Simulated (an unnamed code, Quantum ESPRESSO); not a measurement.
**CeMg (Pm-3m): what goes wrong in a phonon run**

Aim: a sound run on CeMg (Pm-3m), then inputs with one fault each.

Main program and level: Quantum ESPRESSO 7.5; DFT PBEsol, scalar-relativistic, plane waves, PseudoDojo norm-conserving, 4f in core pseudopotentials.

Report form: the programs' logs are mostly left out.

## (1) Set-up

The structure is cubic, space group Pm-3m (No. 221). Conventional cell: a = 3.879 Å, b = 3.879 Å, c = 3.879 Å, α = 90.00°, β = 90.00°, γ = 90.00°. Nearest to Ce lie 8 Mg at 3.36 Å. Mg has 8 Ce at 3.36 Å nearest. Farther neighbours are not listed.

## (2) Ground state

Perturbation theory inherits every error of the wavefunctions, so the threshold is set near the limit of the arithmetic. Occupations are smeared.

The input, scf.in:

```
&CONTROL
  calculation = 'scf'
  prefix      = 'x'
  outdir      = './tmp'
  pseudo_dir  = './pseudo'
  tprnfor     = .true.
  tstress     = .true.
/
&SYSTEM
  ibrav       = 0
  nat         = 2
  ntyp        = 2
  ecutwfc     = 76.0
  input_dft   = 'pbesol'
  occupations = 'smearing'
  smearing    = 'mv'
  degauss     = 0.02
/
&ELECTRONS
  conv_thr         = 1.0d-12
  mixing_beta      = 0.7
  electron_maxstep = 100
/
ATOMIC_SPECIES
 Ce    140.1160  Ce.upf
 Mg     24.3050  Mg.upf
CELL_PARAMETERS angstrom
     3.879139192    0.000000000    0.000000000
     0.000000000    3.879139192    0.000000000
     0.000000000    0.000000000    3.879139192
ATOMIC_POSITIONS crystal
 Ce     0.500000000   0.500000000   0.500000000
 Mg     0.000000000   0.000000000   0.000000000
K_POINTS automatic
 8 8 8 0 0 0
```

Launch:

```sh
$ OMP_NUM_THREADS=1 mpirun -n 4 pw.x -nk 4 -in scf.in > scf.out
```

The job ended after 9.2 s (4 MPI ranks of Intel Xeon Platinum 8488C (Sapphire Rapids), shared host).

This step gave:

* volume per atom: 29.19 Å³
* pressure: -0.068 GPa
* gap on the k-mesh: 0 eV

The cell stands at -0.068 GPa, close enough for phonons.

## (3) Zone-centre response

At q = 0 one unit cell holds all displacements; symmetry groups them into irreducible representations that are solved one by one. With smeared occupations no response to a homogeneous field can be asked.

The input, ph.in:

```
phonons
&INPUTPH
  prefix       = 'x'
  outdir       = './tmp'
  fildyn       = 'g.dyn'
  tr2_ph       = 1.0d-18
  alpha_mix(1) = 0.4
  nmix_ph      = 8
/
0.000000000 0.000000000 0.000000000
```

Launch:

```sh
$ OMP_NUM_THREADS=1 mpirun -n 4 ph.x -nk 4 -in ph.in > ph.out
```

Elapsed: 2.3 min, on 4 MPI ranks; 9.2 min of CPU time.

This step gave:

```
largest acoustic frequency at the zone centre before the sum rule : 16.11 cm⁻¹
highest optical zone-centre mode (no LO-TO term)                  : 210.8 cm⁻¹
lowest optical zone-centre mode                                   : 210.8 cm⁻¹
```

The acoustic modes at Γ come out as far as 16.1 cm⁻¹ from zero, where they should vanish, a sizeable error of basis and grid or of the response kernel of this functional.

## (4) Zone-centre response: a threshold far too loose

It starts from a fresh copy of the ground state of step 2.

The input, ph.in:

```
phonons
&INPUTPH
  prefix       = 'x'
  outdir       = './tmp'
  fildyn       = 'b.dyn'
  tr2_ph       = 1.0d-04
  alpha_mix(1) = 0.4
  nmix_ph      = 8
/
0.000000000 0.000000000 0.000000000
```

Run time: 12 s. Hardware: 4 MPI ranks.

The program raised no error, yet the settings are not those of a careful run.

The fault: a threshold far too loose; the modes run from -8630 to -1098 cm⁻¹, where the sound run has 16 to 211 cm⁻¹.

The self-consistent response stops after a few iterations; the threshold belongs many orders lower.

## (5) Linear response at Γ: alpha_mix out of range

A fault is put into the input on purpose.

It starts from a fresh copy of the ground state of step 2.

The input, ph.in:

```
phonons
&INPUTPH
  prefix       = 'x'
  outdir       = './tmp'
  fildyn       = 'b.dyn'
  tr2_ph       = 1.0d-18
  alpha_mix(1) = 1.5
  nmix_ph      = 8
/
0.000000000 0.000000000 0.000000000
```

Elapsed: 0.65 s, on 4 MPI ranks.

The program refused the input: “Error in routine phq_readin (1)”.

The fault: alpha_mix out of range.

The mixing factor has to lie between 0 and 1.

## (6) Outcome

* A threshold far too loose (ph.x): ran to the end; the modes run from -8630 to -1098 cm⁻¹, where the sound run has 16 to 211 cm⁻¹
* Alpha_mix out of range (ph.x): refused: Error in routine phq_readin (1)

**Reading.** An error message ends the chain for alpha_mix out of range. It runs on without an error for a threshold far too loose; there the results, not the exit status, have to be read.

[Host names and launcher messages were left out of these logs when they were recorded.]

[Logs are printed without paths, hosts, clocks, repeated set-up lines and the standing remarks that a program may print on its own settings, such as how far it seeks lower states.]

[Hosts, paths, dates, database ids (printed as entryN), source tags and the programs' standing remarks are cut or masked in the printed files.]
